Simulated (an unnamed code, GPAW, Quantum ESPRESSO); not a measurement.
# Li2HfF6: valence-band photoemission, part 6 of 7

Aim: the valence spectrum of Li2HfF6 from He I to hard X-rays, and which orbitals make each feature.

unnamed code, Quantum ESPRESSO 7.5 and GPAW 26.7.0; DFT, PBEsol, plane-wave PAW, default files, scalar-relativistic (the session's first sound run).

So far. Step 4 (With LDA): At this level the gap is 7.43 eV on the path. Step 5 (Quantum ESPRESSO: self-consistent run): At this level the gap is 7.52 eV on the k-mesh of the self-consistent run, which can miss the band edges.

### 8. Quantum ESPRESSO: bands

Level of this step: DFT, PBEsol, plane waves, ultrasoft GBRV pseudopotentials, scalar-relativistic (Quantum ESPRESSO).

The bands are solved at chosen points on the fixed potential.

bands.in reads:

```
&control
  calculation = 'bands'
  prefix = 'pes'
  outdir = './tmp'
  pseudo_dir = './pp'
  verbosity = 'high'
/
&system
  ibrav = 0
  nat = 9
  ntyp = 3
  ecutwfc = 40.0
  ecutrho = 200.0
  occupations = 'smearing'
  nbnd = 52
  smearing = 'fd'
  degauss = 0.00147
/
&electrons
  conv_thr = 9e-09
  mixing_beta = 0.5
  electron_maxstep = 120
  diago_full_acc = .true.
/
ATOMIC_SPECIES
Hf 178.4900 hf_pbesol_v1.uspp.F.UPF
F 18.9984 f_pbesol_v1.4.uspp.F.UPF
Li 6.9400 li_pbesol_v1.4.uspp.F.UPF
CELL_PARAMETERS angstrom
 4.974800000 0.000000000 0.000000000
 -2.487400000 4.308303179 0.000000000
 0.000000000 0.000000000 4.644900000
ATOMIC_POSITIONS crystal
Hf 0.000000000 0.000000000 0.000000000
F 0.000000000 0.672200000 0.744600000
F 0.327800000 0.327800000 0.744600000
F 0.672200000 0.000000000 0.744600000
F 0.327800000 0.000000000 0.255400000
F 0.672200000 0.672200000 0.255400000
F 0.000000000 0.327800000 0.255400000
Li 0.666666667 0.333333333 0.500000000
Li 0.333333333 0.666666667 0.500000000
K_POINTS crystal
93
 0.00000000 0.00000000 0.00000000 1
 0.05000000 0.00000000 0.00000000 1
 0.10000000 0.00000000 0.00000000 1
 0.15000000 0.00000000 0.00000000 1
 0.20000000 0.00000000 0.00000000 1
 0.25000000 0.00000000 0.00000000 1
 ! [... 85 more points ...]
 0.33333300 0.33333300 0.05000000 1
 0.33333300 0.33333300 0.00000000 1
```

On the command line:

```console
> OMP_NUM_THREADS=1 mpirun -n 2 pw.x -nk 2 -in bands.in > bands.out
```

What it wrote:

```text
[banner, memory and clock lines left out]
Program PWSCF v.7.5 starts

          URL

     Atomic positions and unit cell read from directory:
     ./tmp/pes.save/

     Message from routine setup:
     using ibrav=0 with symmetry is DISCOURAGED, use correct ibrav instead

     G-vector sticks info

     bravais-lattice index     =            0
     lattice parameter (alat)  =       9.4010  a.u.
     unit-cell volume          =     671.8230 (a.u.)^3
     number of atoms/cell      =            9
     number of atomic types    =            3
     number of electrons       =        60.00
     number of Kohn-Sham states=           52
     kinetic-energy cutoff     =      40.0000  Ry
     charge density cutoff     =     200.0000  Ry
     Exchange-correlation= SLA  PW   PSX  PSC
                           (   1   4  10   8   0   0   0)

     celldm(1)=   9.401010  celldm(2)=   0.000000  celldm(3)=   0.000000
     celldm(4)=   0.000000  celldm(5)=   0.000000  celldm(6)=   0.000000

     crystal axes: (cart. coord. in units of alat)
               a(1) = (   1.000000   0.000000   0.000000 )
               a(2) = (  -0.500000   0.866025   0.000000 )
               a(3) = (   0.000000   0.000000   0.933686 )

     reciprocal axes: (cart. coord. in units 2 pi/alat)
               b(1) = (  1.000000  0.577350 -0.000000 )
               b(2) = (  0.000000  1.154701  0.000000 )
               b(3) = (  0.000000 -0.000000  1.071024 )

     PseudoPot. # 1 for Hf read from file:
     ./pp/hf_pbesol_v1.uspp.F.UPF
     Pseudo is Ultrasoft + core correction, Zval = 12.0
     Generated by new atomic code, or converted to UPF format
     Using radial grid of  921 points,  8 beta functions with:
                l(1) =   0
                l(2) =   0
                l(3) =   0
                l(4) =   1
                l(5) =   1
                l(6) =   2
                l(7) =   2
                l(8) =   3
     Q(r) pseudized with  6 coefficients,  rinner =    1.200   1.200   1.200
                                                       1.200   1.200   1.200
                                                       1.200

     PseudoPot. # 2 for F  read from file:
     ./pp/f_pbesol_v1.4.uspp.F.UPF
     Pseudo is Ultrasoft, Zval =  7.0
     Generated by new atomic code, or converted to UPF format
     Using radial grid of  799 points,  4 beta functions with:
                l(1) =   0
                l(2) =   0
                l(3) =   1
                l(4) =   1
     Q(r) pseudized with  8 coefficients,  rinner =    0.950   0.950   0.950

     PseudoPot. # 3 for Li read from file:
     ./pp/li_pbesol_v1.4.uspp.F.UPF
     Pseudo is Ultrasoft, Zval =  3.0
     Generated by new atomic code, or converted to UPF format
     Using radial grid of  751 points,  5 beta functions with:
                l(1) =   0
                l(2) =   0
                l(3) =   0
                l(4) =   1
                l(5) =   1
     Q(r) pseudized with 10 coefficients,  rinner =    1.150   1.150   1.150

     atomic species   valence    mass     pseudopotential
     Hf               12.00   178.49000     Hf( 1.00)
     F                 7.00    18.99840     F ( 1.00)
     Li                3.00     6.94000     Li( 1.00)

     12 Sym. Ops., with inversion, found

                                    s                        frac. trans.

      isym =  1     identity

 cryst.   s( 1) = (     1          0          0      )
                  (     0          1          0      )
                  (     0          0          1      )

 cart.    s( 1) = (  1.0000000  0.0000000  0.0000000 )
                  (  0.0000000  1.0000000  0.0000000 )
                  (  0.0000000  0.0000000  1.0000000 )

      isym =  2     180 deg rotation - cart. axis [0,1,0]

 cryst.   s( 2) = (    -1          0          0      )
                  (     1          1          0      )
                  (     0          0         -1      )

 cart.    s( 2) = ( -1.0000000  0.0000000  0.0000000 )
                  (  0.0000000  1.0000000  0.0000000 )
                  (  0.0000000  0.0000000 -1.0000000 )

      isym =  3     120 deg rotation - cryst. axis [0,0,1]

 cryst.   s( 3) = (     0          1          0      )
                  (    -1         -1          0      )
                  (     0          0          1      )

 cart.    s( 3) = ( -0.5000000 -0.8660254  0.0000000 )
                  (  0.8660254 -0.5000000  0.0000000 )
                  (  0.0000000  0.0000000  1.0000000 )

      isym =  4     120 deg rotation - cryst. axis [0,0,-1]

 cryst.   s( 4) = (    -1         -1          0      )
                  (     1          0          0      )
                  (     0          0          1      )

 cart.    s( 4) = ( -0.5000000  0.8660254  0.0000000 )
                  ( -0.8660254 -0.5000000  0.0000000 )
                  (  0.0000000  0.0000000  1.0000000 )

      isym =  5     180 deg rotation - cryst. axis [1,-1,0]

 cryst.   s( 5) = (     0         -1          0      )
[...]
cart.    s( 5) = (  0.5000000 -0.8660254  0.0000000 )
[...]
isym =  6     180 deg rotation - cryst. axis [2,1,0]

 cryst.   s( 6) = (     1          1          0      )
[...]
cart.    s( 6) = (  0.5000000  0.8660254  0.0000000 )
[...]
isym =  7     inversion

 cryst.   s( 7) = (    -1          0          0      )
[...]
cart.    s( 7) = ( -1.0000000  0.0000000  0.0000000 )
[...]
isym =  8     inv. 180 deg rotation - cart. axis [0,1,0]

 cryst.   s( 8) = (     1          0          0      )
[...]
cart.    s( 8) = (  1.0000000  0.0000000  0.0000000 )
[...]
isym =  9     inv. 120 deg rotation - cryst. axis [0,0,1]

 cryst.   s( 9) = (     0         -1          0      )
[...]
cart.    s( 9) = (  0.5000000  0.8660254  0.0000000 )
[...]
isym = 10     inv. 120 deg rotation - cryst. axis [0,0,-1]

 cryst.   s(10) = (     1          1          0      )
[...]
cart.    s(10) = (  0.5000000 -0.8660254  0.0000000 )
[...]
isym = 11     inv. 180 deg rotation - cryst. axis [1,-1,0]

 cryst.   s(11) = (     0          1          0      )
                  (     1          0          0      )
                  (     0          0          1      )

 cart.    s(11) = ( -0.5000000  0.8660254  0.0000000 )
                  (  0.8660254  0.5000000  0.0000000 )
                  (  0.0000000  0.0000000  1.0000000 )

      isym = 12     inv. 180 deg rotation - cryst. axis [2,1,0]

 cryst.   s(12) = (    -1         -1          0      )
[...]
k(   86) = (   0.3333330   0.3333330   0.3500000), wk =   0.0215054
        k(   87) = (   0.3333330   0.3333330   0.3000000), wk =   0.0215054
        k(   88) = (   0.3333330   0.3333330   0.2500000), wk =   0.0215054
        k(   89) = (   0.3333330   0.3333330   0.2000000), wk =   0.0215054
        k(   90) = (   0.3333330   0.3333330   0.1500000), wk =   0.0215054
        k(   91) = (   0.3333330   0.3333330   0.1000000), wk =   0.0215054
        k(   92) = (   0.3333330   0.3333330   0.0500000), wk =   0.0215054
        k(   93) = (   0.3333330   0.3333330   0.0000000), wk =   0.0215054

     Dense  grid:    32067 G-vectors     FFT dimensions: (  45,  45,  40)

     Smooth grid:    22901 G-vectors     FFT dimensions: (  40,  40,  36)

     Check: negative core charge=   -0.000026

     The potential is recalculated from file :
     ./tmp/pes.save/charge-density

     negative rho (up, down):  1.138E-01 0.000E+00
     Starting wfcs are   47 randomized atomic wfcs +    5 random wfcs

     Band Structure Calculation
     Davidson diagonalization with overlap

     Computing kpt #:     1  of    47 on this pool

     Computing kpt #:     2  of    47 on this pool

     Computing kpt #:     3  of    47 on this pool

     Computing kpt #:     4  of    47 on this pool

     Computing kpt #:     5  of    47 on this pool

     Computing kpt #:     6  of    47 on this pool

     Computing kpt #:     7  of    47 on this pool

     Computing kpt #:     8  of    47 on this pool

     Computing kpt #:     9  of    47 on this pool

     Computing kpt #:    10  of    47 on this pool

     Computing kpt #:    11  of    47 on this pool

     Computing kpt #:    12  of    47 on this pool

     Computing kpt #:    13  of    47 on this pool

     Computing kpt #:    14  of    47 on this pool

     Computing kpt #:    15  of    47 on this pool

     Computing kpt #:    16  of    47 on this pool

[...]
Computing kpt #:    40  of    47 on this pool

     Computing kpt #:    41  of    47 on this pool

     Computing kpt #:    42  of    47 on this pool

     Computing kpt #:    43  of    47 on this pool

     Computing kpt #:    44  of    47 on this pool

     Computing kpt #:    45  of    47 on this pool

     Computing kpt #:    46  of    47 on this pool

     Computing kpt #:    47  of    47 on this pool

     ethr =  1.50E-11,  avg # of iterations = 32.7

     End of band structure calculation

          k = 0.0000 0.0000 0.0000 (  2873 PWs)   bands (ev):

   -57.1571 -38.1743 -38.1476 -26.0817 -26.0792 -26.0792 -18.3894 -17.8967
   -17.8967 -17.3648 -17.2926 -17.2926  -1.3918  -1.3918  -1.2746  -0.7776
     0.0862   0.1310   0.1310   0.3395   0.3395   0.7202   0.7282   0.8129
     0.8129   1.4568   1.4568   1.6449   1.6449   1.7244   9.5697   9.5766
     9.5766   9.9595  13.2151  13.2151  14.6009  16.8372  16.8372  17.2874
    17.2874  17.2940  18.1265  18.9320  19.6280  20.6798  20.6798  21.3119
    21.5492  21.7153  21.7153  21.9610

          k = 0.0500 0.0289 0.0000 (  2857 PWs)   bands (ev):

   -57.1571 -38.1741 -38.1478 -26.0815 -26.0795 -26.0793 -18.3847 -17.8971
   -17.8967 -17.3622 -17.2975 -17.2949  -1.3887  -1.3780  -1.2674  -0.7810
     0.0117   0.1050   0.2018   0.3283   0.3699   0.7258   0.7609   0.7966
     0.8060   1.4492   1.4536   1.6253   1.6447   1.7233   9.5640   9.5718
     9.5738   9.9927  13.2056  13.2128  14.6534  16.6874  16.7356  17.2723
    17.3809  17.3920  18.1698  18.9369  19.6121  20.5777  20.6471  21.3707
    21.5521  21.7322  21.7848  21.9469

          k = 0.1000 0.0577 0.0000 (  2861 PWs)   bands (ev):

   -57.1571 -38.1737 -38.1482 -26.0813 -26.0804 -26.0796 -18.3707 -17.8980
   -17.8966 -17.3550 -17.3118 -17.3015  -1.3805  -1.3375  -1.2458  -0.7899
    -0.0751   0.0414   0.2864   0.2983   0.4500   0.7233   0.7489   0.8033
     0.8432   1.4256   1.4349   1.5762   1.6441   1.7192   9.5439   9.5578
[...]
21.5735  21.7072  21.9546  21.9667

          k = 0.1500 0.0866 0.0000 (  2871 PWs)   bands (ev):

[...]
21.5648  21.6245  22.0780  22.1198

          k = 0.2000 0.1155 0.0000 (  2870 PWs)   bands (ev):

[...]
21.4299  21.6919  22.2243  22.2252

          k = 0.2500 0.1443 0.0000 (  2876 PWs)   bands (ev):

[...]
21.3700  21.7621  22.2928  22.3756

          k = 0.3000 0.1732 0.0000 (  2868 PWs)   bands (ev):

[...]
21.2787  21.8310  22.3546  22.5071

          k = 0.3500 0.2021 0.0000 (  2868 PWs)   bands (ev):

[...]
21.1698  21.9023  22.4023  22.5971

          k = 0.4000 0.2309 0.0000 (  2856 PWs)   bands (ev):

[...]
21.0576  21.9830  22.4081  22.6298

          k = 0.4500 0.2598 0.0000 (  2850 PWs)   bands (ev):

[...]
20.9449  22.0737  22.3608  22.6186

          k = 0.5000 0.2887 0.0000 (  2846 PWs)   bands (ev):

[...]
20.8351  22.1322  22.3136  22.6064

          k = 0.4833 0.3175 0.0000 (  2854 PWs)   bands (ev):

[...]
20.9055  22.1437  22.3133  22.6142

          k = 0.4667 0.3464 0.0000 (  2848 PWs)   bands (ev):

[...]
21.0253  22.1766  22.3118  22.6353

          k = 0.4500 0.3753 0.0000 (  2866 PWs)   bands (ev):

[...]
21.1456  22.2258  22.3072  22.6645

          k = 0.4333 0.4041 0.0000 (  2854 PWs)   bands (ev):

[...]
21.2651  22.2807  22.2966  22.6992

          k = 0.4167 0.4330 0.0000 (  2862 PWs)   bands (ev):

[...]
21.3819  22.2757  22.3231  22.7455

[...]
21.0660  21.4440  21.9022  22.4751

          k = 0.1500 0.0866 0.5355 (  2892 PWs)   bands (ev):

[...]
21.1183  21.8878  22.1216  22.5179

          k = 0.2000 0.1155 0.5355 (  2886 PWs)   bands (ev):

[...]
21.1881  22.2598  22.3387  22.6955

          k = 0.2500 0.1443 0.5355 (  2888 PWs)   bands (ev):

[...]
21.2660  22.3739  22.4734  23.0594

          k = 0.3000 0.1732 0.5355 (  2884 PWs)   bands (ev):

[...]
21.3238  22.4020  22.4870  23.0729

          k = 0.3500 0.2021 0.5355 (  2870 PWs)   bands (ev):

[...]
21.3111  22.4103  22.4236  22.7787

          k = 0.4000 0.2309 0.5355 (  2874 PWs)   bands (ev):

[...]
21.1730  22.3489  22.4099  22.5482

          k = 0.4500 0.2598 0.5355 (  2866 PWs)   bands (ev):

[...]
1.1597   1.2040   1.4294   1.4335   1.4481   1.5199   9.3573   9.4071
     9.6470  12.6785  12.9531  13.5845  14.0441  14.4269  16.2328  16.7260
    16.7527  17.4631  17.5793  19.5224  19.8581  20.2625  20.9199  21.0101
    21.1332  22.2998  22.4062  22.4437

          k = 0.5000 0.2887 0.5355 (  2876 PWs)   bands (ev):

   -57.1570 -38.1653 -38.1564 -26.0901 -26.0882 -26.0802 -18.0562 -17.9900
   -17.9172 -17.4638 -17.4090 -17.2929  -1.4405  -1.4389  -0.9238  -0.4553
    -0.4164  -0.0270  -0.0263   0.2170   0.7310   0.8251   0.8736   1.0519
     1.1337   1.2406   1.4260   1.4270   1.4435   1.5063   9.3516   9.4051
     9.6459  12.6710  12.9521  13.7780  14.0461  14.1999  16.2260  16.6999
[... further rows ...]
```

Numbers from this step:

- gap on the path: 7.524 eV
- least direct gap on the path: 7.620 eV
- valence top on path: 3.00e-4 eV

The electronic bands at the labelled points (eV, zero at the valence-band maximum; v1 is the highest filled band, c1 the lowest empty one):

| point | v4 | v3 | v2 | v1 |
| --- | --- | --- | --- | --- |
| Γ | -0.27 | -0.08 | -0.08 | 0.00 |
| halfway | -0.43 | -0.22 | -0.09 | -0.04 |
| M | -0.32 | -0.24 | -0.13 | -0.10 |
| halfway | -0.30 | -0.16 | -0.12 | -0.10 |
| K | -0.28 | -0.12 | -0.10 | -0.10 |
| halfway | -0.37 | -0.33 | -0.08 | -0.05 |
| Γ | -0.27 | -0.08 | -0.08 | 0.00 |
| halfway | -0.15 | -0.15 | -0.09 | -0.09 |
| A | -0.07 | -0.07 | -0.04 | -0.04 |
| halfway | -0.24 | -0.21 | -0.13 | -0.10 |
| L | -0.30 | -0.30 | -0.28 | -0.22 |
| halfway | -0.34 | -0.29 | -0.26 | -0.25 |
| H | -0.33 | -0.33 | -0.27 | -0.27 |
| halfway | -0.29 | -0.21 | -0.16 | -0.11 |
| A | -0.07 | -0.07 | -0.04 | -0.04 |
| jump to L | -0.30 | -0.30 | -0.28 | -0.22 |
| halfway | -0.31 | -0.31 | -0.16 | -0.08 |
| M | -0.32 | -0.24 | -0.13 | -0.10 |
| jump to H | -0.33 | -0.33 | -0.27 | -0.27 |
| halfway | -0.39 | -0.22 | -0.08 | -0.08 |
| K | -0.28 | -0.12 | -0.10 | -0.10 |

(Continued in part 7 of 7.)

[Logs are printed without paths, hosts, clocks, repeated set-up lines and the standing remarks that a program may print on its own settings, such as how far it seeks lower states.]

[Hosts, paths, dates, database ids (printed as entryN), source tags and the programs' standing remarks are cut or masked in the printed files.]

[Maps of the electrostatic potential energy from the unnamed code leave out the sawtooth potential of an applied field or a dipole correction, so their vacuum need not be flat; work functions include it.]

[Peak lists hold at most the 14 tallest peaks of each spectrum; further lines can be left out.]
